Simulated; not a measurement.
# Trilayer T-CdI2: surface electronic structure, part 3 of 4

Aim: the bands that angle-resolved photoemission would see on trilayer T-CdI2, and the vacuum level. Spin–orbit coupling is left out of the bands unless a step names it.

DFT, PBEsol, plane-wave PAW, default files, scalar-relativistic.

So far, gap on the path (eV): step 3 (bands by layer) 2.33.

### 4. Field of 0.05 V/Å

A field of 0.05 V/Å is put across the sheets, as a gate would, with the atoms held; the dipole correction keeps the images out.

Contents of input.yaml:

```yaml
crystal:
  lattice:
    - [4.2440000002, 0.0, 0.0]
    - [-2.1220000001, 3.6754118138, 0.0]
    - [0.0, 0.0, 32.1365256]
  atoms:
    - { symbol: I, position: [0.3333333333, 0.6666666667, 0.752655919] }
    - { symbol: Cd, position: [0.0, 0.0, 0.7003761503] }
    - { symbol: I, position: [0.6666666667, 0.3333333333, 0.6483611291] }
    - { symbol: I, position: [0.3333333333, 0.6666666667, 0.5519090857] }
    - { symbol: Cd, position: [0.0, 0.0, 0.5] }
    - { symbol: I, position: [0.6666666667, 0.3333333333, 0.4480909143] }
    - { symbol: I, position: [0.3333333333, 0.6666666667, 0.3516388709] }
    - { symbol: Cd, position: [0.0, 0.0, 0.2996238497] }
    - { symbol: I, position: [0.6666666667, 0.3333333333, 0.247344081] }
kpoints:
  mp_grid: { grid: [6, 6, 1] }
  band_path:
    path:
      - [0.3333333333333, 0.3333333333333, 0.0]
      - [0.0, 0.0, 0.0]
      - [0.5, 0.0, 0.0]
      - [0.3333333333333, 0.3333333333333, 0.0]
    npoints: 16
scf:
  occupations: { method: fermi_dirac, width: 0.02 }
  n_extra_bands: 17
hamiltonian:
  xc: pbesol
  pseudopotentials: { kind: paw }
output:
  forces: true
  write_potential: true
  volumetric_format: []
  fatbands: true
efield:
  axis: 3
  dipole_correction: true
  amplitude: 0.05
```

Command:

```bash
$ dft run input.yaml --threads 4 --pin off --max-ram 11264MiB --backend cpu --events-out ev --progress --plain --runs-dir out
```

Numbers of over 12 decimals in the logs are rounded to 6 here.

Output:

```text
[...]
Crystal: 9 atoms, lattice volume = 501.280 Å³
Basis set: ecut = 420 eV, 9737 PW (Γ), exchange–correlation on 60×60×432 points (8 copies of the dense FFT grid, shifted against one another)
Bands: 98, of which v1, the nominal top of the filled ones, is band 81 counted from 1 (80 counted from 0)
Symmetry: 6 space group operations
k-points: 7 of 36 (time reversal used)
[...]
SCF iter   1: F=—  HF=-69151.863620 eV  |F-HF|=—  |Δ(HF+E_count)|=         —  Δρ=1.56e-2  dr2=3.01e0  ethr=1.91e-3  p=0.079 e·Å  D=2.87e-2 V/Å  ΔV_dip=-0.92 eV  dr2_dipole=6.73e-4  V_vac-E_F(+/−)=5.15/4.66 eV  ⟨swp⟩=2.7  Hψ=4040  notcnv=0
efield: sawtooth ramp at fractional position 0.9500 (placed from the atoms, in the widest stretch of the axis that holds none; the zero of the levels goes with the place), width 0.1000; the density the first Hamiltonian is built on has a dipole p = 0.079 e·Å; the dipole correction subtracts the counter field D = 2.87e-2 V/Å, which shifts the + side's vacuum level by -0.92 eV against the − side's; the planar-averaged density in the ramp window peaks in size at 6.8e-6 e/Å³
[...]
SCF iter   2: F=—  HF=-69150.994524 eV  |F-HF|=—  |Δ(HF+E_count)|=   8.69e-1  Δρ=8.14e-3  dr2=3.40e-1  ethr=1.86e-3  p=0.068 e·Å  D=2.45e-2 V/Å  ΔV_dip=-0.79 eV  dr2_dipole=2.79e-5  V_vac-E_F(+/−)=5.45/4.83 eV  ⟨swp⟩=3.6  Hψ=1286  notcnv=0  defer=3
[...]
SCF iter   9: F=-69150.885252 eV  HF=-69150.885252 eV  |F-HF|=1.24e-8  |Δ(HF+E_count)|=   1.28e-7  Δρ=2.23e-6  dr2=6.84e-8  ethr=6.17e-11  p=0.069 e·Å  D=2.49e-2 V/Å  ΔV_dip=-0.80 eV  dr2_dipole=6.55e-9  V_vac-E_F(+/−)=5.36/4.74 eV  ⟨swp⟩=17.7  Hψ=5896  notcnv=0
SCF 1 converged in 9 iterations: F = -69150.885252 eV  dr2 = 6.84e-8
[...]
efield: sawtooth ramp at fractional position 0.9500 (kept from the solve that this one continues, or follows in the run), width 0.1000; the density the first Hamiltonian is built on has a dipole p = 0.069 e·Å; the dipole correction subtracts the counter field D = 2.49e-2 V/Å, which shifts the + side's vacuum level by -0.80 eV against the − side's; the planar-averaged density in the ramp window peaks in size at 6.4e-6 e/Å³
SCF converged after 9 iterations
Free energy (F): -69150.885252 eV
[...]
Internal energy: -69150.885252 eV  (E = F + TS)
E sigma→0 (E₀):  -69150.885252 eV
Fermi energy:    2.887046 eV
Dipole field:    D = 0.024820 V/Å  (p = 0.068759 e·Å, saw-weighted, corrected)
Work function:   not extracted (applied field tilts the vacuum); planar V_es + V_field profile in the machine report
Levels:          The Fermi level and band energies are counted from a zero that moves with the ramp; work functions are not
[...]
--- Forces (eV/Å), atoms counted from 1 ---
  atom   1  I      0.00000000     0.00000000     0.06272394
  atom   2  Cd     0.00000000     0.00000000     0.06428122
  atom   3  I     -0.00000000    -0.00000000     0.02447859
  atom   4  I     -0.00000000     0.00000000    -0.01208871
  atom   5  Cd     0.00000000     0.00000000     0.01673469
  atom   6  I      0.00000000    -0.00000000    -0.00462302
  atom   7  I      0.00000000     0.00000000    -0.04124604
  atom   8  Cd    -0.00000000     0.00000000    -0.02938409
  atom   9  I     -0.00000000    -0.00000000    -0.08087653
  max |Σ_I F_I| component: 4.34e-8 eV/Å
--- Band table (eV; the first three rows and the last of 7) ---
  k-point 0: bands = [... 77 lower, 1.5742, 1.5742, 1.6676, 1.6676, 4.2281, 4.6845, 5.1961, 5.8970, ... 13 higher]
  k-point 1: bands = [... 77 lower, 1.4181, 1.5741, 1.6875, 1.6958, 4.8913, 5.0407, 5.2103, 6.5977, ... 13 higher]
  k-point 2: bands = [... 77 lower, 1.2559, 1.4643, 1.5061, 1.6298, 4.2555, 4.5479, 4.7867, 6.6603, ... 13 higher]
  k-point 6: bands = [... 77 lower, 1.0565, 1.0645, 1.4684, 1.4797, 4.3883, 4.7981, 5.2173, 7.3714, ... 13 higher]
```

Run time: 3.3 min. Hardware: 4 threads of Arm Neoverse N1, shared host; peak memory 2 GiB.

Numbers from this step:

- free energy: -69150.8853 eV
- Fermi energy: 2.887 eV
- symmetry operations: 6
- gap on the k-mesh: 2.355 eV
- gap on the path: 2.305 eV
- least direct gap on the path: 2.465 eV
- valence top on path: 0.048 eV
- dipole of the cell along the normal: 0.069 e*A

The electronic bands at the labelled points (eV, zero at the valence-band maximum; v1 is the highest filled band, c1 the lowest empty one):

```tsv
point	v4	v3	v2	v1	c1	c2	c3
K	-0.64	-0.63	-0.23	-0.22	2.69	3.10	3.52
halfway	-0.65	-0.48	-0.14	-0.03	3.24	3.31	3.39
Γ	-0.12	-0.12	-0.03	-0.03	2.53	2.99	3.50
halfway	-0.36	-0.17	-0.06	-0.03	2.89	3.19	3.47
M	-0.50	-0.42	-0.30	-0.11	2.35	2.44	2.63
halfway	-0.64	-0.55	-0.30	-0.20	2.77	2.90	3.02
K	-0.64	-0.63	-0.23	-0.22	2.69	3.10	3.52
```

The two runs compared:

```tsv
quantity	this run	base run	difference
gap on the path (eV)	2.3055	2.3280	-0.0225
gap on the k-mesh (eV)	2.3549	2.3913	-0.0364
```

One result that differs is the gap on the k-mesh, 2.35 eV against 2.39 eV.

### 5. Field of 0.1 V/Å

A field of 0.1 V/Å is put across the sheets, as a gate would, with the atoms held; the dipole correction keeps the images out.

Edit input.yaml of step 4 so:

```diff
@@ -38,2 +38,2 @@
   dipole_correction: true
-  amplitude: 0.05
+  amplitude: 0.1
```

Output:

```text
[...]
Crystal: 9 atoms, lattice volume = 501.280 Å³
Basis set: ecut = 420 eV, 9737 PW (Γ), exchange–correlation on 60×60×432 points (8 copies of the dense FFT grid, shifted against one another)
Bands: 98, of which v1, the nominal top of the filled ones, is band 81 counted from 1 (80 counted from 0)
Symmetry: 6 space group operations
k-points: 7 of 36 (time reversal used)
[...]
SCF iter   9: F=-69150.890422 eV  HF=-69150.890422 eV  |F-HF|=2.38e-8  |Δ(HF+E_count)|=   1.29e-7  Δρ=2.31e-6  dr2=6.54e-8  ethr=6.17e-11  p=0.138 e·Å  D=4.98e-2 V/Å  ΔV_dip=-1.60 eV  dr2_dipole=3.68e-9  V_vac-E_F(+/−)=5.66/4.43 eV  ⟨swp⟩=17.9  Hψ=6146  notcnv=0
SCF 1 converged in 9 iterations: F = -69150.890422 eV  dr2 = 6.54e-8
[...]
SCF converged after 9 iterations
Free energy (F): -69150.890422 eV
[...]
Internal energy: -69150.890422 eV  (E = F + TS)
E sigma→0 (E₀):  -69150.890422 eV
Fermi energy:    2.880287 eV
Dipole field:    D = 0.049718 V/Å  (p = 0.137730 e·Å, saw-weighted, corrected)
Work function:   not extracted (applied field tilts the vacuum); planar V_es + V_field profile in the machine report
[...]
--- Forces (eV/Å), atoms counted from 1 ---
  atom   1  I     -0.00000000     0.00000000     0.05392255
  atom   2  Cd     0.00000000    -0.00000000     0.08179885
  atom   3  I      0.00000000    -0.00000000     0.01580493
  atom   4  I      0.00000000     0.00000000    -0.02021566
  atom   5  Cd     0.00000000     0.00000000     0.03354557
  atom   6  I      0.00000000    -0.00000000    -0.01328661
  atom   7  I      0.00000000     0.00000000    -0.04938676
  atom   8  Cd    -0.00000000     0.00000000    -0.01191128
  atom   9  I     -0.00000000    -0.00000000    -0.09027964
  max |Σ_I F_I| component: 8.06e-6 eV/Å
--- Band table (eV; the first three rows and the last of 7) ---
  k-point 0: bands = [... 77 lower, 1.5660, 1.5660, 1.7141, 1.7141, 4.2153, 4.6877, 5.2037, 5.8562, ... 13 higher]
  k-point 1: bands = [... 77 lower, 1.3937, 1.5639, 1.6954, 1.7328, 4.8618, 5.0420, 5.2373, 6.5537, ... 13 higher]
  k-point 2: bands = [... 77 lower, 1.2356, 1.4569, 1.5195, 1.6581, 4.2388, 4.5455, 4.8048, 6.6207, ... 13 higher]
  k-point 6: bands = [... 77 lower, 1.0511, 1.0672, 1.4740, 1.4964, 4.3769, 4.7972, 5.2288, 7.3504, ... 13 higher]
```

It took 3.3 min on 4 threads; peak memory 2 GiB; 13 min of CPU time.

Numbers from this step:

| Quantity | Value |
| --- | --- |
| free energy | -69150.8904 eV |
| Fermi energy | 2.880 eV |
| gap on the k-mesh | 2.274 eV |
| gap on the path | 2.250 eV |
| least direct gap on the path | 2.399 eV |
| valence top on path | 0.0244 eV |
| dipole of the cell along the normal | 0.138 e*A |

Electronic bands along the path, in eV, zero at the valence-band maximum; v1 is the highest filled band, c1 the lowest empty one:

```tsv
point	v4	v3	v2	v1	c1	c2	c3
K	-0.68	-0.67	-0.26	-0.24	2.64	3.06	3.50
halfway	-0.69	-0.49	-0.19	-0.04	3.16	3.26	3.41
Γ	-0.17	-0.17	-0.02	-0.02	2.48	2.96	3.47
halfway	-0.42	-0.22	-0.09	-0.03	2.84	3.15	3.45
M	-0.56	-0.42	-0.34	-0.12	2.27	2.42	2.62
halfway	-0.67	-0.59	-0.33	-0.22	2.69	2.86	3.02
K	-0.68	-0.67	-0.26	-0.24	2.64	3.06	3.50
```

The two runs compared:

```tsv
quantity	this run	base run	difference
gap on the path (eV)	2.2497	2.3280	-0.0783
gap on the k-mesh (eV)	2.2741	2.3913	-0.117
```

The two runs differ clearly in the gap on the k-mesh: 2.27 eV against 2.39 eV.

### 6. Field of 0.2 V/Å

A field of 0.2 V/Å is put across the sheets, as a gate would, with the atoms held; the dipole correction keeps the images out.

Edit input.yaml of step 5 so:

```diff
@@ -38,2 +38,2 @@
   dipole_correction: true
-  amplitude: 0.1
+  amplitude: 0.2
```

Output:

```text
[...]
Crystal: 9 atoms, lattice volume = 501.280 Å³
Basis set: ecut = 420 eV, 9737 PW (Γ), exchange–correlation on 60×60×432 points (8 copies of the dense FFT grid, shifted against one another)
Bands: 98, of which v1, the nominal top of the filled ones, is band 81 counted from 1 (80 counted from 0)
Symmetry: 6 space group operations
k-points: 7 of 36 (time reversal used)
[...]
SCF iter   9: F=-69150.911102 eV  HF=-69150.911101 eV  |F-HF|=5.92e-8  |Δ(HF+E_count)|=   1.04e-7  Δρ=2.37e-6  dr2=4.38e-8  ethr=6.17e-11  p=0.276 e·Å  D=9.95e-2 V/Å  ΔV_dip=-3.20 eV  dr2_dipole=9.34e-11  V_vac-E_F(+/−)=6.25/3.79 eV  ⟨swp⟩=19.0  Hψ=6206  notcnv=0
SCF 1 converged in 9 iterations: F = -69150.911102 eV  dr2 = 4.38e-8
[...]
SCF converged after 9 iterations
Free energy (F): -69150.911102 eV
[...]
Internal energy: -69150.911102 eV  (E = F + TS)
E sigma→0 (E₀):  -69150.911102 eV
Fermi energy:    2.877329 eV
Dipole field:    D = 0.099537 V/Å  (p = 0.275742 e·Å, saw-weighted, corrected)
Work function:   not extracted (applied field tilts the vacuum); planar V_es + V_field profile in the machine report
[...]
--- Forces (eV/Å), atoms counted from 1 ---
  atom   1  I      0.00000000     0.00000000     0.03695816
  atom   2  Cd     0.00000000    -0.00000000     0.11681478
  atom   3  I      0.00000000    -0.00000000    -0.00203042
  atom   4  I      0.00000000     0.00000000    -0.03591485
  atom   5  Cd     0.00000000     0.00000000     0.06715287
  atom   6  I      0.00000000    -0.00000000    -0.03114308
  atom   7  I      0.00000000     0.00000000    -0.06511914
  atom   8  Cd     0.00000000     0.00000000     0.02296951
  atom   9  I     -0.00000000    -0.00000000    -0.10969660
  max |Σ_I F_I| component: 8.78e-6 eV/Å
--- Band table (eV; the first three rows and the last of 7) ---
  k-point 0: bands = [... 77 lower, 1.5831, 1.5831, 1.8222, 1.8222, 4.1676, 4.6981, 5.2330, 5.7532, ... 13 higher]
  k-point 1: bands = [... 77 lower, 1.3178, 1.5550, 1.7253, 1.8292, 4.7742, 5.0427, 5.3195, 6.4388, ... 13 higher]
  k-point 2: bands = [... 77 lower, 1.2275, 1.4451, 1.5679, 1.7416, 4.1795, 4.5392, 4.8668, 6.5162, ... 13 higher]
  k-point 6: bands = [... 77 lower, 1.0385, 1.0713, 1.5048, 1.5487, 4.3337, 4.7941, 5.2716, 7.2905, ... 13 higher]
```

Elapsed: 3.3 min, on 4 threads; peak memory 2 GiB; 13 min of CPU time.

Numbers from this step:

```yaml
free_energy: -69150.9111 eV
fermi_energy: 2.877 eV
gap_on_the_k_mesh: 2.078 eV
gap_on_the_path: 2.070 eV
least_direct_gap_on_the_path: 2.219 eV
valence_top_on_path: 0.0074 eV
dipole_of_the_cell_along_the_normal: 0.276 e*A
```

The electronic bands at the labelled points (eV, zero at the valence-band maximum; v1 is the highest filled band, c1 the lowest empty one):

```tsv
point	v4	v3	v2	v1	c1	c2	c3	c4
K	-0.79	-0.76	-0.32	-0.28	2.50	2.96	3.44	5.46
halfway	-0.72	-0.52	-0.30	-0.08	2.96	3.16	3.42	5.25
Γ	-0.25	-0.25	-0.01	-0.01	2.34	2.87	3.40	3.92
halfway	-0.55	-0.32	-0.15	-0.04	2.68	3.05	3.41	4.68
M	-0.68	-0.45	-0.42	-0.14	2.08	2.35	2.60	4.55
halfway	-0.77	-0.68	-0.39	-0.26	2.50	2.76	3.01	5.20
K	-0.79	-0.76	-0.32	-0.28	2.50	2.96	3.44	5.46
```

The two runs compared:

```tsv
quantity	this run	base run	difference
gap on the path (eV)	2.0702	2.3280	-0.258
gap on the k-mesh (eV)	2.0776	2.3913	-0.314
```

One result that differs is the gap on the k-mesh, 2.08 eV against 2.39 eV.

### 7. Field of 0.3 V/Å

A field of 0.3 V/Å is put across the sheets, as a gate would, with the atoms held; the dipole correction keeps the images out.

Edit input.yaml of step 6 so:

```diff
@@ -38,2 +38,2 @@
   dipole_correction: true
-  amplitude: 0.2
+  amplitude: 0.3
```

Output:

```text
[...]
Crystal: 9 atoms, lattice volume = 501.280 Å³
Basis set: ecut = 420 eV, 9737 PW (Γ), exchange–correlation on 60×60×432 points (8 copies of the dense FFT grid, shifted against one another)
Bands: 98, of which v1, the nominal top of the filled ones, is band 81 counted from 1 (80 counted from 0)
Symmetry: 6 space group operations
k-points: 7 of 36 (time reversal used)
[...]
SCF iter   9: F=-69150.945578 eV  HF=-69150.945578 eV  |F-HF|=6.10e-8  |Δ(HF+E_count)|=   1.13e-7  Δρ=2.78e-6  dr2=6.09e-8  ethr=6.17e-11  p=0.414 e·Å  D=1.49e-1 V/Å  ΔV_dip=-4.80 eV  dr2_dipole=1.75e-10  V_vac-E_F(+/−)=6.83/3.14 eV  ⟨swp⟩=19.0  Hψ=6254  notcnv=0
SCF 1 converged in 9 iterations: F = -69150.945578 eV  dr2 = 6.09e-8
[...]
WARN: The output density's exchange-correlation potential varies sharply where the density is thin. Do not read a vacuum level from v_tot or v_xc, or from such a field of the output density. On a cell that repeats whose density bears no net charge and no dipole along the vacuum's axis use v_es (v_loc + v_h of the components); under efield.dipole_correction with no amplitude use v_es + v_field, which holds any externa [...]
SCF converged after 9 iterations
Free energy (F): -69150.945578 eV
[...]
Internal energy: -69150.945578 eV  (E = F + TS)
E sigma→0 (E₀):  -69150.945578 eV
Fermi energy:    2.877905 eV
Dipole field:    D = 0.149378 V/Å  (p = 0.413813 e·Å, saw-weighted, corrected)
Work function:   not extracted (applied field tilts the vacuum); planar V_es + V_field profile in the machine report
[...]
--- Forces (eV/Å), atoms counted from 1 ---
  atom   1  I      0.00000000     0.00000000     0.02082589
  atom   2  Cd     0.00000000     0.00000000     0.15180667
  atom   3  I     -0.00000000    -0.00000000    -0.02051391
  atom   4  I     -0.00000000     0.00000000    -0.05083263
  atom   5  Cd     0.00000000     0.00000000     0.10063186
  atom   6  I      0.00000000    -0.00000000    -0.04964816
  atom   7  I     -0.00000000     0.00000000    -0.08007100
  atom   8  Cd     0.00000000     0.00000000     0.05767459
  atom   9  I     -0.00000000    -0.00000000    -0.12987980
  max |Σ_I F_I| component: 6.49e-6 eV/Å
--- Band table (eV; the first three rows and the last of 7) ---
  k-point 0: bands = [... 77 lower, 1.6371, 1.6371, 1.9370, 1.9370, 4.0975, 4.7087, 5.2780, 5.6467, ... 13 higher]
  k-point 1: bands = [... 77 lower, 1.2868, 1.5581, 1.7703, 1.9355, 4.6704, 5.0412, 5.4168, 6.3004, ... 13 higher]
  k-point 2: bands = [... 77 lower, 1.2359, 1.4404, 1.6365, 1.8399, 4.0975, 4.5334, 4.9484, 6.3993, ... 13 higher]
  k-point 6: bands = [... 77 lower, 1.0252, 1.0755, 1.5560, 1.6204, 4.2691, 4.7901, 5.3343, 7.2116, ... 13 higher]
```

The job ended after 3.8 min (4 threads; peak memory 2 GiB; 13 min of CPU time).

This step gave:

```
free energy                         : -69150.9456 eV
Fermi energy                        : 2.878 eV
gap on the k-mesh                   : 1.863 eV
gap on the path                     : 1.853 eV
least direct gap on the path        : 2.017 eV
valence top on path                 : 0.0098 eV
dipole of the cell along the normal : 0.414 e*A
```

[end of part 3 of 4]

[Logs are printed without paths, hosts, clocks, repeated set-up lines and the standing remarks that a program may print on its own settings, such as how far it seeks lower states.]

[Hosts, paths, dates, database ids (printed as entryN), source tags and the programs' standing remarks are cut or masked in the printed files.]

[Maps of the electrostatic potential energy from the program leave out the sawtooth potential of an applied field or a dipole correction, so their vacuum need not be flat; work functions include it.]
